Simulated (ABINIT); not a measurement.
# SiC (Moissanite): G0W0 in ABINIT against the wavefunction cutoff in GW

Aim: move the wavefunction cutoff in GW of a G0W0 run on SiC (Moissanite) over a wide range.

Main program and level: ABINIT 10.8.3; PBE and many-body steps on it, plane waves.

## 1. Starting point

It takes space group P6_3mc (No. 186, hexagonal). The conventional cell has a = 3.076 Å, b = 3.076 Å, c = 5.048 Å, α = 90.00°, β = 90.00°, γ = 120.00°. Si has 4 C at 1.87 to 1.94 Å nearest. Nearest to C lie 4 Si at 1.87 to 1.94 Å. Farther neighbours are not listed.

The cell and positions come from the Crystallography Open Database and are kept as given unless a step says otherwise.

## 2. Screening, 6×6×4 mesh, 75 bands, screening to 163.3 eV

This step: ABINIT 10.8.3; RPA screening on PBE, plane waves, norm-conserving pseudopotentials.

The RPA dielectric matrix is built and inverted for each q.

Contents of run.abi:

```
acell 3*1.0 Angstrom
rprim 
  3.075999999976 0.000000000005 0.000000000000
  -1.537999999993 2.663894142018 0.000000000000
  0.000000000000 0.000000000000 5.048000000000
ntypat 2
znucl 14 6
natom 4
typat 1 1 2 2
xred 
  0.333333333333 0.666666666667 0.000000000000
  0.666666666667 0.333333333333 0.500000000000
  0.333333333333 0.666666666667 0.385000000000
  0.666666666667 0.333333333333 0.885000000000
pp_dirpath "pseudos"
pseudos "Si.upf, C.upf"
ecut 37
ngkpt 6 6 4
nshiftk 1
shiftk 0 0 0
kptopt 1
chksymbreak 0
istwfk *1
occopt 1
irdwfk 1
optdriver 3
nband 75
ecuteps 6
inclvkb 2
awtr 1
symchi 1
ecutwfn 11.1
indata_prefix "in"
outdata_prefix "out"
tmpdata_prefix "tmp"
```

On the command line:

```
OMP_NUM_THREADS=1 mpirun -n 4 abinit run.abi > log
```

Log:

```text
.Version 10.8.3 of ABINIT. v10.8.2 released Aug 2026.

 Symmetries : space group P6_3 m c (#186); Bravais hP (primitive hexag.)
[... echo of the input left out ...]
== DATASET  1 ==================================================================
-   mpi_nproc: 4, omp_nthreads: 1 (-1 if OMP is not activated)

--- !DatasetInfo
iteration_state: {dtset: 1, }
dimensions: {natom: 4, nkpt: 21, mband: 75, nsppol: 1, nspinor: 1, nspden: 1, mpw: 525, }
cutoff_energies: {ecut:  11.1, pawecutdg:  -1.0, }
electrons: {nelect:   1.60000000E+01, charge:   0.00000000E+00, occopt:   1.00000000E+00, tsmear:   1.00000000E-02, }

 SCREENING: Calculation of the susceptibility and dielectric matrices

 Based on a program developped by R.W. Godby, V. Olevano, G. Onida, and L. Reining.
 Incorporated in ABINIT by V. Olevano, G.-M. Rignanese, and M. Torrent.
.Using double precision arithmetic ; gwpc =  8

[... cell and pseudopotentials left out ...]
--------------------------------------------------------------------------------

 ==== K-mesh for the wavefunctions ====
 Number of points in the irreducible wedge :    21
[... list of points left out ...]
 Together with 12 symmetry operations and time-reversal symmetry
 yields   144 points in the full Brillouin Zone.

 ==== Q-mesh for the screening function ====
 Number of points in the irreducible wedge :    21
[... list of points left out ...]
 Together with 12 symmetry operations and time-reversal symmetry
 yields   144 points in the full Brillouin Zone.

 setmesh: FFT mesh size selected  =    18x   18x   30
          total number of points  =         9720

 vcoul_init : cutoff-mode = AUXILIARY_FUNCTION
 q-points for optical limit:   1
     1)      0.000010    0.000020    0.000030

- screening: taking advantage of time-reversal symmetry
- Maximum band index for partially occupied states nbvw = 8
- Remaining bands to be divided among processors   nbcw = 67
- Number of bands treated by each node ~16

 Number of electrons calculated from density =   15.9735; Expected =   16.0000
 average of density, n =  0.057224
 r_s =    1.6098
 omega_plasma =   23.0752 [eV]

 calculating chi0 at frequencies [eV] :
  1    0.000000E+00    0.000000E+00
  2    0.000000E+00    2.307522E+01

--------------------------------------------------------------------------------
  q-point number  1        q = ( 0.000000, 0.000000, 0.000000) [r.l.u.]
--------------------------------------------------------------------------------
[... chi0 elements left out ...]
 For q-point:  0.000010 0.000020 0.000030
  dielectric constant =   6.9121
  dielectric constant without local fields =   7.5706

  Average fulfillment of the sum rule on Im[epsilon] for q-point    1 :     76.95  [%]
[... wings left out ...]
  q-point number  2        q = ( 0.166667, 0.000000, 0.000000) [r.l.u.]
--------------------------------------------------------------------------------
[... chi0 elements left out ...]
  Average fulfillment of the sum rule on Im[epsilon] for q-point    2 :     87.92  [%]

 [... 19 further q-points ...]
```

It took 55 s on 4 MPI ranks of Arm Neoverse V1, shared host; peak memory 0.58 GiB; 3.6 min of CPU time.

This step gave:

```
ε∞ with local fields, on this mesh, along the program's q direction : 6.912
the same without local fields                                       : 7.571
plasma frequency                                                    : 23.08 eV
plane waves in the screening matrix                                 : 197
```

Local fields lower ε∞ by 9 %.

## 3. 11.1 Ha

This step: G0W0 on PBE, plane waves, norm-conserving pseudopotentials.

run.abi: that of step 2 with these lines changed.

```diff
@@ -25,8 +25,19 @@
 irdwfk 1
-optdriver 3
+optdriver 4
 nband 75
+gwcalctyp 0
+ecutsigx 11.1
+symsigma 1
+nkptgw 3
+kptgw 
+  0.0000000000 0.0000000000 0.0000000000
+  0.3333333333 0.3333333333 0.0000000000
+  0.5000000000 0.0000000000 0.0000000000
+bdgw 
+  6 10
+  7 10
+  7 10
 ecuteps 6
-inclvkb 2
-awtr 1
-symchi 1
+irdscr 1
+ppmodel 1
 ecutwfn 11.1
```

Log:

```text
.Version 10.8.3 of ABINIT. v10.8.2 released Aug 2026.

 Symmetries : space group P6_3 m c (#186); Bravais hP (primitive hexag.)
[... echo of the input left out ...]
== DATASET  1 ==================================================================
-   mpi_nproc: 4, omp_nthreads: 1 (-1 if OMP is not activated)

--- !DatasetInfo
iteration_state: {dtset: 1, }
dimensions: {natom: 4, nkpt: 21, mband: 75, nsppol: 1, nspinor: 1, nspden: 1, mpw: 525, }
cutoff_energies: {ecut:  11.1, pawecutdg:  -1.0, }
electrons: {nelect:   1.60000000E+01, charge:   0.00000000E+00, occopt:   1.00000000E+00, tsmear:   1.00000000E-02, }

 SIGMA: Calculation of the GW corrections

 Based on a program developped by R.W. Godby, V. Olevano, G. Onida, and L. Reining.
 Incorporated in ABINIT by V. Olevano, G.-M. Rignanese, and M. Torrent.
.Using double precision arithmetic ; gwpc =  8

[... cell and pseudopotentials left out ...]
--------------------------------------------------------------------------------

 ==== K-mesh for the wavefunctions ====
 Number of points in the irreducible wedge :    21
[... list of points left out ...]
 Together with 12 symmetry operations and time-reversal symmetry
 yields   144 points in the full Brillouin Zone.

 ==== Q-mesh for screening function ====
 Number of points in the irreducible wedge :    21
[... list of points left out ...]
 Together with 12 symmetry operations and time-reversal symmetry
 yields   144 points in the full Brillouin Zone.

 vcoul_init : cutoff-mode = AUXILIARY_FUNCTION
 q-points for optical limit:   1
     1)      0.000010    0.000020    0.000030
 setmesh: FFT mesh size selected  =    15x   15x   30
          total number of points  =         6750

 Number of electrons calculated from density =   15.9735; Expected =   16.0000
 average of density, n =  0.057224
 r_s =    1.6098
 omega_plasma =   23.0752 [eV]

 === KS Band Gaps ===
  >>>> For spin  1
   Minimum direct gap =   4.0829 [eV], located at k-point      :   0.5000  0.0000  0.0000
   Fundamental gap    =   2.3294 [eV], Top of valence bands at :   0.0000  0.0000  0.0000
                                       Bottom of conduction at :   0.3333  0.3333  0.0000
 SIGMA fundamental parameters:
 PLASMON POLE MODEL  1
 number of plane-waves for SigmaX                  525
 number of plane-waves for SigmaC and W            197
 number of plane-waves for wavefunctions           525
 number of bands                                    75
 number of independent spin polarizations            1
 number of spinorial components                      1
 number of k-points in IBZ                          21
 number of q-points in IBZ                          21
 number of symmetry operations                      12
 number of k-points in BZ                          144
 number of q-points in BZ                          144
 number of frequencies for dSigma/dE                 9
 frequency step for dSigma/dE [eV]                0.25
 number of omega for Sigma on real axis              0
 max omega for Sigma on real axis  [eV]           0.00
 zcut for avoiding poles [eV]                     0.10

 EPSILON^-1 parameters (SCR file):
 dimension of the eps^-1 matrix on file            197
 dimension of the eps^-1 matrix used               197
 number of plane-waves for wavefunctions           525
 number of bands                                    75
 number of q-points in IBZ                          21
 number of frequencies                               2
 number of real frequencies                          1
 number of imag frequencies                          1

 matrix elements of self-energy operator (all in [eV])

 Perturbative Calculation

--- !SelfEnergy_ee
iteration_state: {dtset: 1, }
kpoint     : [   0.000,    0.000,    0.000, ]
spin       : 1
KS_gap     :    4.620
QP_gap     :    5.344
Delta_QP_KS:    0.725
data: !SigmaeeData |
     Band     E0 <VxcDFT>   SigX SigC(E0)      Z dSigC/dE  Sig(E)    E-E0       E
        6   6.864 -15.015 -17.588   2.372   0.796  -0.256 -15.175  -0.160   6.704
        7   6.864 -15.015 -17.588   2.372   0.796  -0.256 -15.175  -0.160   6.704
        8   7.139 -14.840 -17.167   2.159   0.797  -0.254 -14.974  -0.134   7.005
        9  11.758 -12.143  -6.983  -4.428   0.807  -0.238 -11.552   0.591  12.349
       10  13.157 -12.675  -7.173  -4.777   0.796  -0.257 -12.098   0.577  13.734

--- !SelfEnergy_ee
iteration_state: {dtset: 1, }
kpoint     : [   0.333,    0.333,    0.000, ]
spin       : 1
KS_gap     :    6.371
QP_gap     :    7.334
Delta_QP_KS:    0.963
data: !SigmaeeData |
     Band     E0 <VxcDFT>   SigX SigC(E0)      Z dSigC/dE  Sig(E)    E-E0       E
        7   3.097 -12.958 -16.815   3.070   0.783  -0.277 -13.575  -0.617   2.480
[...]
--- !SelfEnergy_ee
iteration_state: {dtset: 1, }
kpoint     : [   0.500,    0.000,    0.000, ]
spin       : 1
KS_gap     :    4.083
QP_gap     :    4.859
Delta_QP_KS:    0.776
data: !SigmaeeData |
     Band     E0 <VxcDFT>   SigX SigC(E0)      Z dSigC/dE  Sig(E)    E-E0       E
[...]
8   5.651 -14.498 -17.596   2.648   0.792  -0.262 -14.854  -0.356   5.294
        9   9.734 -10.576  -6.052  -4.014   0.822  -0.216 -10.156   0.420  10.153
       10  11.338 -11.732  -6.899  -4.049   0.812  -0.232 -11.095   0.637  11.974

== END DATASET(S) ==============================================================
================================================================================

 -outvars: echo values of variables after computation  --------
           etotal      0.0000000000E+00
            nband          75
             nkpt          21
          spgroup         186
 [... the other variables as echoed above ...]

 Calculation completed.
```

It took 16 s on 4 MPI ranks; peak memory 0.69 GiB; 64 s of CPU time.

Numbers from this step:

| Quantity | Value |
| --- | --- |
| G0W0 gap on the points computed | 2.809 eV |
| starting gap on the mesh | 2.329 eV |
| k of the valence top | 0, 0, 0 |
| k of the conduction bottom | 0.3333, 0.3333, 0 |
| Z at the valence top | 0.797 |
| Z at the conduction bottom | 0.826 |
| least direct G0W0 gap on the computed points | 4.859 eV |

## 4. Screening, 6×6×4 mesh, 75 bands, screening to 163.3 eV

This step: RPA screening on PBE, plane waves, norm-conserving pseudopotentials.

run.abi: that of step 3 with these lines changed.

```diff
@@ -25,20 +25,9 @@
 irdwfk 1
-optdriver 4
+optdriver 3
 nband 75
-gwcalctyp 0
-ecutsigx 11.1
-symsigma 1
-nkptgw 3
-kptgw 
-  0.0000000000 0.0000000000 0.0000000000
-  0.3333333333 0.3333333333 0.0000000000
-  0.5000000000 0.0000000000 0.0000000000
-bdgw 
-  6 10
-  7 10
-  7 10
 ecuteps 6
-irdscr 1
-ppmodel 1
-ecutwfn 11.1
+inclvkb 2
+awtr 1
+symchi 1
+ecutwfn 18.5
 indata_prefix "in"
```

Log:

```text
.Version 10.8.3 of ABINIT. v10.8.2 released Aug 2026.

 Symmetries : space group P6_3 m c (#186); Bravais hP (primitive hexag.)
[... echo of the input left out ...]
== DATASET  1 ==================================================================
-   mpi_nproc: 4, omp_nthreads: 1 (-1 if OMP is not activated)

--- !DatasetInfo
iteration_state: {dtset: 1, }
dimensions: {natom: 4, nkpt: 21, mband: 75, nsppol: 1, nspinor: 1, nspden: 1, mpw: 1099, }
cutoff_energies: {ecut:  18.5, pawecutdg:  -1.0, }
electrons: {nelect:   1.60000000E+01, charge:   0.00000000E+00, occopt:   1.00000000E+00, tsmear:   1.00000000E-02, }

 SCREENING: Calculation of the susceptibility and dielectric matrices

 Based on a program developped by R.W. Godby, V. Olevano, G. Onida, and L. Reining.
 Incorporated in ABINIT by V. Olevano, G.-M. Rignanese, and M. Torrent.
.Using double precision arithmetic ; gwpc =  8

[... cell and pseudopotentials left out ...]
--------------------------------------------------------------------------------

 ==== K-mesh for the wavefunctions ====
 Number of points in the irreducible wedge :    21
[... list of points left out ...]
 Together with 12 symmetry operations and time-reversal symmetry
 yields   144 points in the full Brillouin Zone.

 ==== Q-mesh for the screening function ====
 Number of points in the irreducible wedge :    21
[... list of points left out ...]
 Together with 12 symmetry operations and time-reversal symmetry
 yields   144 points in the full Brillouin Zone.

 setmesh: FFT mesh size selected  =    15x   15x   30
          total number of points  =         6750

 vcoul_init : cutoff-mode = AUXILIARY_FUNCTION
 q-points for optical limit:   1
     1)      0.000010    0.000020    0.000030

- screening: taking advantage of time-reversal symmetry
- Maximum band index for partially occupied states nbvw = 8
- Remaining bands to be divided among processors   nbcw = 67
- Number of bands treated by each node ~16

 Number of electrons calculated from density =   15.9967; Expected =   16.0000
 average of density, n =  0.057307
 r_s =    1.6090
 omega_plasma =   23.0920 [eV]

 calculating chi0 at frequencies [eV] :
  1    0.000000E+00    0.000000E+00
  2    0.000000E+00    2.309197E+01

--------------------------------------------------------------------------------
  q-point number  1        q = ( 0.000000, 0.000000, 0.000000) [r.l.u.]
--------------------------------------------------------------------------------
[... chi0 elements left out ...]
 For q-point:  0.000010 0.000020 0.000030
  dielectric constant =   6.8527
  dielectric constant without local fields =   7.5081

  Average fulfillment of the sum rule on Im[epsilon] for q-point    1 :     77.17  [%]
[... wings left out ...]
  q-point number  2        q = ( 0.166667, 0.000000, 0.000000) [r.l.u.]
--------------------------------------------------------------------------------
[... chi0 elements left out ...]
  Average fulfillment of the sum rule on Im[epsilon] for q-point    2 :     88.01  [%]

 [... 19 further q-points ...]
```

Run time: 42 s. Hardware: 4 MPI ranks; peak memory 0.52 GiB.

This step gave:

```
ε∞ with local fields, on this mesh, along the program's q direction : 6.853
the same without local fields                                       : 7.508
plasma frequency                                                    : 23.09 eV
plane waves in the screening matrix                                 : 197
```

## 5. 18.5 Ha

The self-energy is evaluated for the states that the input lists, and the levels follow from it, in one-shot runs by the linearised quasiparticle equation.

This step: G0W0 on PBE, plane waves, norm-conserving pseudopotentials.

run.abi: that of step 4 with these lines changed.

```diff
@@ -25,8 +25,19 @@
 irdwfk 1
-optdriver 3
+optdriver 4
 nband 75
+gwcalctyp 0
+ecutsigx 18.5
+symsigma 1
+nkptgw 3
+kptgw 
+  0.0000000000 0.0000000000 0.0000000000
+  0.3333333333 0.3333333333 0.0000000000
+  0.5000000000 0.0000000000 0.0000000000
+bdgw 
+  6 10
+  7 10
+  7 10
 ecuteps 6
-inclvkb 2
-awtr 1
-symchi 1
+irdscr 1
+ppmodel 1
 ecutwfn 18.5
```

Log:

```text
.Version 10.8.3 of ABINIT. v10.8.2 released Aug 2026.

 Symmetries : space group P6_3 m c (#186); Bravais hP (primitive hexag.)
[... echo of the input left out ...]
== DATASET  1 ==================================================================
-   mpi_nproc: 4, omp_nthreads: 1 (-1 if OMP is not activated)

--- !DatasetInfo
iteration_state: {dtset: 1, }
dimensions: {natom: 4, nkpt: 21, mband: 75, nsppol: 1, nspinor: 1, nspden: 1, mpw: 1099, }
cutoff_energies: {ecut:  18.5, pawecutdg:  -1.0, }
electrons: {nelect:   1.60000000E+01, charge:   0.00000000E+00, occopt:   1.00000000E+00, tsmear:   1.00000000E-02, }

 SIGMA: Calculation of the GW corrections

 Based on a program developped by R.W. Godby, V. Olevano, G. Onida, and L. Reining.
 Incorporated in ABINIT by V. Olevano, G.-M. Rignanese, and M. Torrent.
.Using double precision arithmetic ; gwpc =  8

[... cell and pseudopotentials left out ...]
--------------------------------------------------------------------------------

 ==== K-mesh for the wavefunctions ====
 Number of points in the irreducible wedge :    21
[... list of points left out ...]
 Together with 12 symmetry operations and time-reversal symmetry
 yields   144 points in the full Brillouin Zone.

 ==== Q-mesh for screening function ====
 Number of points in the irreducible wedge :    21
[... list of points left out ...]
 Together with 12 symmetry operations and time-reversal symmetry
 yields   144 points in the full Brillouin Zone.

 vcoul_init : cutoff-mode = AUXILIARY_FUNCTION
 q-points for optical limit:   1
     1)      0.000010    0.000020    0.000030
 setmesh: FFT mesh size selected  =    20x   20x   40
          total number of points  =        16000

 Number of electrons calculated from density =   15.9967; Expected =   16.0000
[...]
number of plane-waves for wavefunctions          1099
 number of bands                                    75
 number of q-points in IBZ                          21
 number of frequencies                               2
 number of real frequencies                          1
 number of imag frequencies                          1

 matrix elements of self-energy operator (all in [eV])

 Perturbative Calculation

--- !SelfEnergy_ee
iteration_state: {dtset: 1, }
kpoint     : [   0.000,    0.000,    0.000, ]
spin       : 1
KS_gap     :    4.620
QP_gap     :    5.410
Delta_QP_KS:    0.790
data: !SigmaeeData |
     Band     E0 <VxcDFT>   SigX SigC(E0)      Z dSigC/dE  Sig(E)    E-E0       E
        6   6.864 -15.060 -17.682   2.357   0.794  -0.259 -15.271  -0.211   6.653
        7   6.864 -15.060 -17.682   2.357   0.794  -0.259 -15.271  -0.211   6.653
        8   7.139 -14.886 -17.264   2.141   0.796  -0.257 -15.075  -0.189   6.950
[...]
--- !SelfEnergy_ee
iteration_state: {dtset: 1, }
kpoint     : [   0.333,    0.333,    0.000, ]
spin       : 1
KS_gap     :    6.371
QP_gap     :    7.355
Delta_QP_KS:    0.984
data: !SigmaeeData |
     Band     E0 <VxcDFT>   SigX SigC(E0)      Z dSigC/dE  Sig(E)    E-E0       E
[...]
--- !SelfEnergy_ee
iteration_state: {dtset: 1, }
kpoint     : [   0.500,    0.000,    0.000, ]
spin       : 1
KS_gap     :    4.083
QP_gap     :    4.905
Delta_QP_KS:    0.822
data: !SigmaeeData |
     Band     E0 <VxcDFT>   SigX SigC(E0)      Z dSigC/dE  Sig(E)    E-E0       E
[...]
9   9.734 -10.591  -6.057  -4.015   0.822  -0.216 -10.165   0.426  10.160
       10  11.338 -11.768  -6.936  -4.069   0.811  -0.233 -11.150   0.618  11.956

== END DATASET(S) ==============================================================
================================================================================

 -outvars: echo values of variables after computation  --------
           etotal      0.0000000000E+00
            nband          75
             nkpt          21
          spgroup         186
 [... the other variables as echoed above ...]

 Calculation completed.
```

It took 16 s on 4 MPI ranks; peak memory 0.63 GiB; 64 s of CPU time.

This step gave:

```
G0W0 gap on the points computed              : 2.864 eV
starting gap on the mesh                     : 2.329 eV
k of the valence top                         : 0, 0, 0
k of the conduction bottom                   : 0.3333, 0.3333, 0
Z at the valence top                         : 0.796
Z at the conduction bottom                   : 0.826
least direct G0W0 gap on the computed points : 4.905 eV
```

The gap on the mesh goes from 2.33 eV to 2.86 eV, a correction of +0.53 eV.

[end of part 1 of 2]

[Paths, hosts, dates, memory and timing lines, banners, echoed tables and standing remarks are left out of the program output.]

[Logs are printed without paths, hosts, clocks, repeated set-up lines and the standing remarks that a program may print on its own settings, such as how far it seeks lower states.]

[Runs of the session that timed out or met a known fault of the program may be left out.]

[Hosts, paths, dates, database ids (printed as entryN), source tags and the programs' standing remarks are cut or masked in the printed files.]

[G0W0 gaps are taken among the corrected bands and points alone; a level outside them can change the order at an edge.]

[Where the unnamed code stands beside ABINIT at settings called matched, ABINIT's density can come from a denser mesh and the files from another edition; pairs whose starting gaps differed by over 0.03 eV were left out, so agreement reads better than it is.]
